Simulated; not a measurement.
# How settings change the result for glassy 77SiO2-6SrO-3MgO-10CaO-3Fe2O3 (mol %) (89 atoms)

One fixed geometry of glassy 77SiO2-6SrO-3MgO-10CaO-3Fe2O3 (mol %) (89 atoms) is solved on a ladder of settings. A setting counts as converged where the r.m.s. difference of forces stays under 1 % of the r.m.s. force.

Calculated with an electronic-structure code; Kohn-Sham DFT, PBE, PAW (set soft_2), plane waves.

### Step 1. The starting structure

The cell holds 89 atoms: 24 Si, 2 Sr, 1 Mg, 3 Ca, 2 Fe and 57 O. Cell: a = 10.523 Å, b = 10.523 Å, c = 10.523 Å, α = 90.0°, β = 90.0°, γ = 90.0°. 89 atoms (24 Si, 2 Sr, 1 Mg, 3 Ca, 2 Fe, 57 O) placed at random at 2.58 g/cm³, melted at 4000 K for 10 ps at fixed volume with the Morse and Coulomb pair potential with partial charges (Pedone, Malavasi, Menziani, Cormack and Segre, J. Phys. Chem. B 110, 11780 (2006)). Quenched from 4000 K to 300 K at 100 K/ps and fixed volume, held 10 ps at zero pressure, then minimised at fixed cell.

Before any run, some limits are plain. The quench rate of 100 K/ps is orders of magnitude faster than experiment, which tends to freeze in extra defects. The network of bonds at the start is that of the classical potential that made the cell, and needn't be the one that DFT or experiment would give. Without a Hubbard term or exact exchange, open shells on Fe are likely too delocalised. Only the Γ point is sampled in the main run, in a cell whose shortest periodic width is 11 Å.

### Step 2. Plane-wave single point

This run is the reference for what follows, at a cutoff of 420 eV.

File input.yaml:

```yaml
crystal:
  lattice:
    - [10.5227, 0.0, 0.0]
    - [0.0, 10.5227, 0.0]
    - [0.0, 0.0, 10.5227]
  atoms:
    - { symbol: Si, position: [0.72651, 0.55933, 0.64587] }
    - { symbol: Si, position: [0.95708, 0.93359, 0.24512] }
    - { symbol: Si, position: [0.20732, 0.89777, 0.9034] }
    - { symbol: Si, position: [0.31767, 0.89981, 0.62277] }
    - { symbol: Si, position: [0.8529, 0.16306, 0.139] }
    - { symbol: Si, position: [0.30904, 0.47608, 0.78032] }
    - { symbol: Si, position: [0.48633, 0.6878, 0.71961] }
    - { symbol: Si, position: [0.07244, 0.74152, 0.57569] }
    - { symbol: Si, position: [0.21712, 0.26819, 0.13315] }
    - { symbol: Si, position: [0.44801, 0.13037, 0.49359] }
    - { symbol: Si, position: [0.91294, 0.95143, 0.95647] }
    - { symbol: Si, position: [0.59293, 0.65196, 0.00652] }
    - { symbol: Si, position: [0.83322, 0.83844, 0.70132] }
    - { symbol: Si, position: [0.56108, 0.44364, 0.20506] }
    - { symbol: Si, position: [0.75708, 0.39719, 0.40569] }
    - { symbol: Si, position: [0.56984, 0.1424, 0.22234] }
    - { symbol: Si, position: [0.05752, 0.64481, 0.29996] }
    - { symbol: Si, position: [0.97398, 0.36374, 0.99657] }
    - { symbol: Si, position: [0.89634, 0.65901, 0.04609] }
    - { symbol: Si, position: [0.26824, 0.36798, 0.51992] }
    - { symbol: Si, position: [0.03577, 0.35346, 0.36287] }
    - { symbol: Si, position: [0.76619, 0.30286, 0.80503] }
    - { symbol: Si, position: [0.45032, 0.03253, 0.97474] }
    - { symbol: Si, position: [0.34776, 0.60625, 0.35302] }
    - { symbol: Sr, position: [0.64313, 0.79538, 0.40829] }
    - { symbol: Sr, position: [0.17237, 0.19092, 0.80077] }
    - { symbol: Mg, position: [0.07412, 0.6236, 0.84609] }
    - { symbol: Ca, position: [0.3127, 0.92786, 0.24231] }
    - { symbol: Ca, position: [0.77891, 0.10386, 0.48192] }
    - { symbol: Ca, position: [0.29835, 0.59673, 0.05259] }
    - { symbol: Fe, position: [0.49049, 0.32322, 0.97488], spin: -5.0 }
    - { symbol: Fe, position: [0.64765, 0.04526, 0.73882], spin: 5.0 }
    - { symbol: O, position: [0.94509, 0.7361, 0.92683] }
    - { symbol: O, position: [0.96519, 0.67412, 0.18258] }
    - { symbol: O, position: [0.0685, 0.96636, 0.9249] }
    - { symbol: O, position: [0.4074, 0.73811, 0.38302] }
    - { symbol: O, position: [0.44602, 0.82485, 0.66522] }
    - { symbol: O, position: [0.29913, 0.50536, 0.45932] }
    - { symbol: O, position: [0.01881, 0.50079, 0.33556] }
    - { symbol: O, position: [0.51958, 0.05392, 0.11038] }
    - { symbol: O, position: [0.25421, 0.9509, 0.75973] }
    - { symbol: O, position: [0.8286, 0.92312, 0.8308] }
    - { symbol: O, position: [0.20438, 0.75176, 0.91658] }
    - { symbol: O, position: [0.43208, 0.42785, 0.84824] }
    - { symbol: O, position: [0.27437, 0.3754, 0.67114] }
    - { symbol: O, position: [0.65755, 0.29648, 0.44838] }
    - { symbol: O, position: [0.88924, 0.31312, 0.39029] }
    - { symbol: O, position: [0.89538, 0.89724, 0.10127] }
    - { symbol: O, position: [0.3429, 0.01359, 0.5249] }
    - { symbol: O, position: [0.74251, 0.66263, 0.0398] }
    - { symbol: O, position: [0.53492, 0.11274, 0.61327] }
    - { symbol: O, position: [0.09612, 0.88644, 0.25304] }
    - { symbol: O, position: [0.55199, 0.98729, 0.87466] }
    - { symbol: O, position: [0.58178, 0.61428, 0.62391] }
    - { symbol: O, position: [0.49319, 0.72373, 0.0889] }
    - { symbol: O, position: [0.88337, 0.30754, 0.11044] }
    - { symbol: O, position: [0.55754, 0.67914, 0.85829] }
    - { symbol: O, position: [0.27654, 0.14047, 0.17312] }
    - { symbol: O, position: [0.21492, 0.63064, 0.26564] }
    - { symbol: O, position: [0.72822, 0.91711, 0.61925] }
    - { symbol: O, position: [0.56659, 0.49881, 0.05994] }
    - { symbol: O, position: [0.86222, 0.09587, 0.9999] }
    - { symbol: O, position: [0.1289, 0.31553, 0.2496] }
    - { symbol: O, position: [0.32337, 0.94674, 0.98922] }
    - { symbol: O, position: [0.54221, 0.29088, 0.18336] }
    - { symbol: O, position: [0.321, 0.37193, 0.09319] }
    - { symbol: O, position: [0.36712, 0.25886, 0.4789] }
    - { symbol: O, position: [0.06945, 0.62074, 0.6614] }
    - { symbol: O, position: [0.79224, 0.69052, 0.69286] }
    - { symbol: O, position: [0.77386, 0.51008, 0.50874] }
    - { symbol: O, position: [0.10383, 0.27862, 0.01719] }
    - { symbol: O, position: [0.12462, 0.32749, 0.48482] }
    - { symbol: O, position: [0.20964, 0.80788, 0.57444] }
    - { symbol: O, position: [0.73448, 0.44051, 0.73847] }
    - { symbol: O, position: [0.65934, 0.27393, 0.90942] }
    - { symbol: O, position: [0.35652, 0.61076, 0.72776] }
    - { symbol: O, position: [0.45375, 0.51984, 0.27873] }
    - { symbol: O, position: [0.95922, 0.51432, 0.0078] }
    - { symbol: O, position: [0.1955, 0.48521, 0.87553] }
    - { symbol: O, position: [0.69362, 0.46094, 0.27914] }
    - { symbol: O, position: [0.77135, 0.18329, 0.71173] }
    - { symbol: O, position: [0.90933, 0.3259, 0.86372] }
    - { symbol: O, position: [0.40048, 0.16923, 0.92603] }
    - { symbol: O, position: [0.72274, 0.1396, 0.21372] }
    - { symbol: O, position: [0.03679, 0.71192, 0.43266] }
    - { symbol: O, position: [0.97219, 0.84339, 0.6409] }
    - { symbol: O, position: [0.85146, 0.91389, 0.35006] }
    - { symbol: O, position: [0.95799, 0.09184, 0.22441] }
    - { symbol: O, position: [0.5163, 0.09165, 0.35713] }
magnetization:
  spin_polarized: true
kpoints:
  mp_grid: { grid: [1, 1, 1] }
hamiltonian:
  xc: pbe
scf:
  occupations: { method: gaussian, width: 0.025 }
  lower_state_search: "off"
output:
  forces: true
  stress: true
  populations: true
  dos:
    method: { smearing: { sigma: 0.1 } }
    de: 0.1
    projected: { site_lists: { Ca: [Ca], Fe: [Fe], Mg: [Mg], O: [O], Si: [Si] } }
  eigenvalues: true
  write_density: true
  write_potential: true
  volumetric_format: npy
  elf: true
```

The run is started by

```sh
> dft run input.yaml --threads 8 --pin off --max-ram 15872MiB --backend cpu --events-out ev --progress --plain --runs-dir out
```

Numbers of over 12 decimals in the logs are rounded to 6 here.

Log:

```text
Engine: dft, x86_64-unknown-linux-gnu
Pseudopotentials: kind: paw
Pseudopotential: Si, paw, valence charge 4, recommended cutoff 420 eV (normal), Si.paw
Pseudopotential: Sr, paw, valence charge 10, recommended cutoff 420 eV (normal), Sr.paw
Pseudopotential: Mg, paw, valence charge 10, recommended cutoff 420 eV (normal), Mg.paw
Pseudopotential: Ca, paw, valence charge 10, recommended cutoff 420 eV (normal), Ca.paw
Pseudopotential: Fe, paw, valence charge 16, recommended cutoff 420 eV (normal), Fe.paw
Pseudopotential: O, paw, valence charge 6, recommended cutoff 420 eV (normal), O.paw
Functional definition: PBE
  parameter kappa = 0.804
  parameter beta = 0.066725
  exchange = pbe_x(kappa = kappa, mu = beta*pi^2/3)
  correlation = pbe_c(beta = beta)
Crystal: 89 atoms, lattice volume = 1165.149 Å³
Basis set: ecut = 420 eV, 22887 PW (Γ), exchange–correlation on 144×144×144 points (8 copies of the dense FFT grid, shifted against one another)
Bands: 359, of which v1, the nominal top of the filled ones, is band 265 counted from 1 (264 counted from 0)
Symmetry: 1 space group operations
Space group: P1 (ITA 1), of the structure as read, at distance tolerance 1.1e-4 Å
Magnetic group: BNS 1.1 (UNI 1), of the structure as read, at distance tolerance 1.1e-4 Å
k-points: 1
Non-local potential: Si, projectors of the file, l = 0: 2, l = 1: 2, l = 2: 2
Non-local potential: Sr, projectors of the file, l = 0: 3, l = 1: 2, l = 2: 2
Non-local potential: Mg, projectors of the file, l = 0: 3, l = 1: 2, l = 2: 1
Non-local potential: Ca, projectors of the file, l = 0: 3, l = 1: 2, l = 2: 2
Non-local potential: Fe, projectors of the file, l = 0: 3, l = 1: 2, l = 2: 3, l = 3: 1
Non-local potential: O, projectors of the file, l = 0: 2, l = 1: 2, l = 2: 1
PAW form: soft (Blöchl's): semilocal exchange-correlation on the pseudo side does not see the compensation charge
PAW one-centre angular grid: Si, 110 points (default); XC on 64 Gauss nodes
PAW one-centre angular grid: Sr, 110 points (default); XC on 64 Gauss nodes
PAW one-centre angular grid: Mg, 110 points (default); XC on 64 Gauss nodes
PAW one-centre angular grid: Ca, 110 points (default); XC on 64 Gauss nodes
PAW one-centre angular grid: Fe, 590 points (default); XC on 64 Gauss nodes
PAW one-centre angular grid: O, 110 points (default); XC on 64 Gauss nodes
Initial density: superposition of atomic densities (chi_scale 0.1, normalization cell, long waves kept (reshape's long-wave potential 0.71 eV rms))
Starting moments: Σ|m| = 10 μB on 2 of 89 sites
Starting magnetic order: compensated ferrimagnet; no operation exchanges its spin sublattices
Initial wavefunctions: pseudopotential atomic-orbital guess
Functional: x = pbe(κ = 0.804, μ = 0.219515), c = pbe(β = 0.066725)
SCF iter   1: F=—  HF=-71192.519583 eV  |F-HF|=—  |Δ(HF+E_count)|=         —  Δρ=1.29e-1 (↑1.28e-1 ↓1.29e-1)  dr2=8.07e2  dr2_m=6.37e1  M=-0.206 μB ∫|m|=1.020 μB  β_m=0.30  ethr=3.10e-3  ⟨swp⟩=7.0  Hψ=3417  notcnv=0  defer=149
preconditioner: auto → Resta (q_TF=auto, 2.393 Å⁻¹)  ε∞=3.6  [insulator: Δε(μ)=0.028 eV  Ē_g=14.847 eV  σ=0.025 eV  W_gap=0.57  n_scr=256 (ndim 8)  ℏωp=23.8 eV  f_vac=0.043  D(μ)=54.46/eV (n_scr^D=460)  ε∞_Penn≈3.6]
spin=Collinear: Resta preconditioning applied to the charge; magnetization (m = ρ↑ − ρ↓) channel mixes plain (no charge-response kernel on spin).
SCF iter   2: F=—  HF=-71208.770174 eV  |F-HF|=—  |Δ(HF+E_count)|=    1.63e1  Δρ=1.35e-1 (↑1.35e-1 ↓1.35e-1)  dr2=1.10e3  dr2_m=3.35e1  M=0.002 μB ∫|m|=0.566 μB  β_m=0.30  ethr=3.10e-3  ⟨swp⟩=3.5  Hψ=1893  notcnv=0  defer=176
SCF iter   3: F=—  HF=-71124.123961 eV  |F-HF|=—  |Δ(HF+E_count)|=    8.46e1  Δρ=4.02e-2 (↑3.73e-2 ↓4.02e-2)  dr2=8.59e1  dr2_m=9.86e-1  M=0.000 μB ∫|m|=6.210 μB  β_m=0.30  ethr=3.10e-3  ⟨swp⟩=3.0  Hψ=1897  notcnv=0  defer=176
SCF iter   4: F=—  HF=-71138.678793 eV  |F-HF|=—  |Δ(HF+E_count)|=    1.46e1  Δρ=1.24e-1 (↑1.24e-1 ↓5.21e-2)  dr2=5.18e2  dr2_m=1.53e1  M=0.000 μB ∫|m|=0.772 μB  β_m=0.30  ethr=3.10e-3  ⟨swp⟩=3.0  Hψ=1379  notcnv=0  defer=175
SCF iter   5: F=—  HF=-71117.458836 eV  |F-HF|=—  |Δ(HF+E_count)|=    2.12e1  Δρ=5.13e-2 (↑5.01e-2 ↓5.13e-2)  dr2=1.64e2  dr2_m=7.74e-1  M=0.000 μB ∫|m|=4.229 μB  β_m=0.30  ethr=3.10e-3  ⟨swp⟩=3.0  Hψ=1387  notcnv=0  defer=177
SCF iter   6: F=—  HF=-71112.751836 eV  |F-HF|=—  |Δ(HF+E_count)|=    4.71e0  Δρ=3.99e-2 (↑3.99e-2 ↓3.89e-2)  dr2=8.05e1  dr2_m=3.75e0  M=1.988 μB ∫|m|=4.695 μB  β_m=0.30  ethr=3.10e-3  ⟨swp⟩=2.5  Hψ=1225  notcnv=0  defer=176
SCF iter   7: F=—  HF=-71113.143279 eV  |F-HF|=—  |Δ(HF+E_count)|=   3.91e-1  Δρ=4.56e-2 (↑4.56e-2 ↓1.89e-2)  dr2=5.97e1  dr2_m=3.45e0  M=0.000 μB ∫|m|=6.115 μB  β_m=1.00  ethr=3.10e-3  ⟨swp⟩=3.0  Hψ=1223  notcnv=0  defer=176
SCF iter   8: F=—  HF=-71111.279033 eV  |F-HF|=—  |Δ(HF+E_count)|=    1.86e0  Δρ=2.74e-2 (↑2.67e-2 ↓2.74e-2)  dr2=2.17e0  dr2_m=7.11e0  M=0.000 μB ∫|m|=9.258 μB  β_m=1.00  ethr=3.10e-3  ⟨swp⟩=2.0  Hψ=1360  notcnv=0  defer=176
SCF iter   9: F=—  HF=-71111.256490 eV  |F-HF|=—  |Δ(HF+E_count)|=   2.25e-2  Δρ=1.07e-2 (↑7.72e-3 ↓1.07e-2)  dr2=1.82e0  dr2_m=4.09e-1  M=0.000 μB ∫|m|=9.922 μB  β_m=1.00  ethr=4.09e-4  ⟨swp⟩=2.5  Hψ=1225  notcnv=0  defer=177
SCF iter  10: F=—  HF=-71112.015544 eV  |F-HF|=—  |Δ(HF+E_count)|=   7.59e-1  Δρ=3.84e-3 (↑3.84e-3 ↓3.49e-3)  dr2=4.39e-1  dr2_m=1.39e-2  M=0.000 μB ∫|m|=9.890 μB  β_m=0.30  ethr=3.43e-4  ⟨swp⟩=2.5  Hψ=1227  notcnv=0  defer=176
[...]
spin-set hold released at iteration 10 (site moments contracting): the magnetisation degrees of freedom join the quasi-Newton model from the next iteration; the mixer history was flushed
[...]
SCF iter  13: F=—  HF=-71113.786972 eV  |F-HF|=—  |Δ(HF+E_count)|=   2.22e-1  Δρ=1.33e-3 (↑1.33e-3 ↓5.40e-4)  dr2=1.91e-2  dr2_m=7.93e-3  M=0.000 μB ∫|m|=9.964 μB  β_m=0.60  ethr=2.08e-5  ⟨swp⟩=4.0  Hψ=1378  notcnv=0  defer=177
SCF iter  14: F=—  HF=-71113.786873 eV  |F-HF|=—  |Δ(HF+E_count)|=   9.88e-5  Δρ=3.80e-4 (↑2.80e-4 ↓3.80e-4)  dr2=3.67e-3  dr2_m=3.14e-4  M=0.000 μB ∫|m|=9.960 μB  β_m=0.66  ethr=3.60e-6  ⟨swp⟩=2.0  Hψ=1081  notcnv=0  defer=177
SCF iter  15: F=—  HF=-71113.788578 eV  |F-HF|=—  |Δ(HF+E_count)|=   1.70e-3  Δρ=5.65e-4 (↑3.35e-4 ↓5.65e-4)  dr2=7.84e-3  dr2_m=6.21e-4  M=0.000 μB ∫|m|=9.966 μB  β_m=0.48  ethr=6.92e-7  ⟨swp⟩=2.0  Hψ=1082  notcnv=0  defer=177
SCF iter  16: F=—  HF=-71113.787652 eV  |F-HF|=—  |Δ(HF+E_count)|=   9.26e-4  Δρ=1.86e-4 (↑1.86e-4 ↓5.95e-5)  dr2=7.14e-4  dr2_m=8.15e-5  M=0.000 μB ∫|m|=9.963 μB  β_m=0.74  ethr=6.92e-7  ⟨swp⟩=2.0  Hψ=1080  notcnv=0  defer=177
SCF iter  17: F=—  HF=-71113.787704 eV  |F-HF|=—  |Δ(HF+E_count)|=   5.17e-5  Δρ=4.75e-5 (↑4.75e-5 ↓4.17e-5)  dr2=1.08e-4  dr2_m=1.53e-6  M=0.000 μB ∫|m|=9.964 μB  β_m=0.72  ethr=1.35e-7  ⟨swp⟩=2.0  Hψ=1071  notcnv=0  defer=177
SCF iter  18: F=—  HF=-71113.787739 eV  |F-HF|=—  |Δ(HF+E_count)|=   3.48e-5  Δρ=2.47e-5 (↑2.47e-5 ↓2.41e-5)  dr2=2.48e-5  dr2_m=1.04e-6  M=0.000 μB ∫|m|=9.964 μB  β_m=0.69  ethr=2.05e-8  ⟨swp⟩=2.0  Hψ=945  notcnv=0  defer=177
SCF iter  19: F=—  HF=-71113.789733 eV  |F-HF|=—  |Δ(HF+E_count)|=   1.99e-3  Δρ=1.29e-5 (↑8.88e-6 ↓1.29e-5)  dr2=4.10e-6  dr2_m=3.24e-7  M=0.000 μB ∫|m|=9.964 μB  β_m=0.70  ethr=4.69e-9  ⟨swp⟩=2.0  Hψ=1067  notcnv=0  defer=177
SCF iter  20: F=—  HF=-71113.789734 eV  |F-HF|=—  |Δ(HF+E_count)|=   6.02e-7  Δρ=7.99e-6 (↑7.99e-6 ↓5.03e-6)  dr2=1.85e-6  dr2_m=7.26e-8  M=0.000 μB ∫|m|=9.964 μB  β_m=0.66  ethr=7.75e-10  ⟨swp⟩=2.0  Hψ=1070  notcnv=0  defer=177
SCF iter  21: F=—  HF=-71113.789733 eV  |F-HF|=—  |Δ(HF+E_count)|=   1.48e-7  Δρ=3.09e-6 (↑3.09e-6 ↓1.72e-6)  dr2=2.27e-7  dr2_m=1.71e-8  M=0.000 μB ∫|m|=9.964 μB  β_m=0.62  ethr=3.49e-10  ⟨swp⟩=2.0  Hψ=1158  notcnv=0  defer=177
SCF iter  22: F=-71113.789733 eV  HF=-71113.789733 eV  |F-HF|=8.63e-9  |Δ(HF+E_count)|=  4.07e-10  Δρ=1.17e-6 (↑8.16e-7 ↓1.17e-6)  dr2=4.17e-8  dr2_m=3.63e-9  M=0.000 μB ∫|m|=9.964 μB  ethr=1.89e-11  ⟨swp⟩=23.5  Hψ=6943  notcnv=0
SCF 1 converged in 22 iterations: F = -71113.789733 eV  dr2 = 4.17e-8
  greatest PAW one-centre occupation: 1.003 electrons in one spin orbital (limit 2), on the Fe atom at site 30 (counted from 0), in its partial waves of l = 1
SCF converged after 22 iterations
Magnetization: 0.0000 μB (265.0000 up, 265.0000 down)
Absolute magnetization: 9.9656 μB (∫|ρ↑−ρ↓|, with the PAW one-centre terms)
Spin contamination: 4.9938 ħ² per cell (⟨S²⟩ above its minimum at these occupations)
Per-site moments (μB) at R_I (Å): [(-3.832520432385076e-5, 0.654792), (3.877667156426653e-5, 0.638203), (2.3593693720966708e-5, 0.636478), (2.148074236693406e-5, 0.650475), (-3.944749348578785e-6, 0.652805), [...]
Free energy (F): -71113.789733 eV
Harris-Foulkes:  -71113.789733 eV  (|F-HF|=8.63e-9)
Internal energy: -71113.789733 eV  (E = F + TS)
E sigma→0 (E₀):  -71113.789733 eV
Fermi energy:    5.435143 eV
--- Per-component energies (eV) ---
  E_band       = -3325.389870
  E_kinetic    = 13336.037930
  E_local      = -42969.091351  (includes V_loc(G=0)·N_el)
  E_nonlocal   = 4467.061512
  E_hartree    = 16313.693461
  E_xc         = -6598.831710
  E_vxc        = -7728.074627  (∫ρ·V_xc dr)
  E_paw        = -32364.256336  (= ΣΔE_a)
  E_vpaw       = -3058.867700  (= ΣTr[D̂ρ^β])
  E_aug_tail   = 0.147784  (compensation charges beyond the density's cutoff)
  E_ewald      = -23298.551024
  E_smearing   = -0.000000  (= −TS)
  E_closure    = 0.000000  (closes the sum)
  Σ components = -71113.789733   (vs F -71113.789733, Δ=0.00e0)
--- Forces (eV/Å), atoms counted from 1 ---
  atom   1  Si    -0.15233252    -0.05308232     0.14253035
  atom   2  Si    -1.08730992     1.64217915    -1.97148466
  atom   3  Si    -0.62906511    -0.08162807    -1.34902134
  atom   4  Si    -0.82655191    -0.61233028     1.94092427
  atom   5  Si     1.31990574    -1.67946637    -1.14659902
  atom   6  Si     0.59816590     1.02522674     0.11814352
  atom   7  Si     0.16912621    -1.12735346     1.47959684
  atom   8  Si    -0.42773292    -0.52703171     1.26005518
  atom   9  Si    -0.11313489     0.86223044     0.18379237
  atom  10  Si    -0.75507191     0.16775740     0.59429251
  atom  11  Si     1.00754929    -0.12490126     2.54217548
  atom  12  Si    -0.04575520    -0.49738190     0.35073304
  atom  13  Si     0.42359905    -0.75922286    -0.22211863
  atom  14  Si     0.45351467    -0.12415432     0.28337629
[...]
atom  88  O      0.68997016     0.76699503     1.06334387
  atom  89  O     -0.17891312    -1.20128653     0.37414545
  max |Σ_I F_I| component: 8.06e-5 eV/Å
--- Stress (GPa, compression-positive) ---
        3.818017       1.016120       0.497019
        1.016120       5.844421       0.734537
        0.497021       0.734537       6.307730
  P = ⅓ Tr σ = 5.3234 GPa (53.234 kbar)
--- Band table (eV) ---
  k-point 0 ↑: bands = ["-85.6789", "-80.2085", "-67.7981", "-51.7539", [... 343 levels ...], "14.1142", "14.1835", "14.2177", "14.2552", "14.2817", "14.3522", "14.4535", "14.4640", "14.5186", "14.5406", "14.5875", "14.6774"]
  k-point 0 ↓: bands = ["-84.9705", "-80.9591", "-67.7982", "-51.0237", [... 343 levels ...], "14.1214", "14.2024", "14.2118", "14.2734", "14.2899", "14.3479", "14.4507", "14.4830", "14.5192", "14.5424", "14.6021", "14.6469"]
--- Löwdin populations: 89 sites ---
  site symbol       q [e]    m [muB]
     0     Si      2.2269    -0.0001
     1     Si      2.3323     0.0000
     2     Si      2.3082     0.0001
[...]
88      O      6.8209     0.0028
  spilling = 0.012654 (of n_electrons = 530.000000)
```

Elapsed: 27 s, on 8 threads of Intel Xeon Platinum 8488C (Sapphire Rapids), shared host; peak memory 2.6 GiB.

In the SCF lines HF is the Harris–Foulkes energy and dr2 the Hartree energy of the density residual, in eV; the loop may stop once dr2 is under the threshold and the program's other checks hold. Hψ counts applications of the Hamiltonian.

Read from the output:

```
free energy                                      : -71113.7897 eV
free energy per atom                             : -799.0313 eV/atom
SCF cycles                                       : 22
pressure                                         : 5.323 GPa
r.m.s. force component                           : 0.9298 eV/Å
longest force                                    : 3.166 eV/Å
Fermi energy                                     : 5.435 eV
gap (highest filled to lowest empty level) : 0.5266 eV
absolute moment                                  : 9.966 μB
spilling of the projection                       : 0.01265
```

The r.m.s. force component of 0.93 eV/Å and the pressure of 5.3 GPa set the scale for the differences below.

(Continued in part 2 of 4.)

[Logs are printed without paths, hosts, clocks, repeated set-up lines and the standing remarks that a program may print on its own settings, such as how far it seeks lower states.]

[Hosts, paths, dates, database ids (printed as entryN), source tags and the programs' standing remarks are cut or masked in the printed files.]
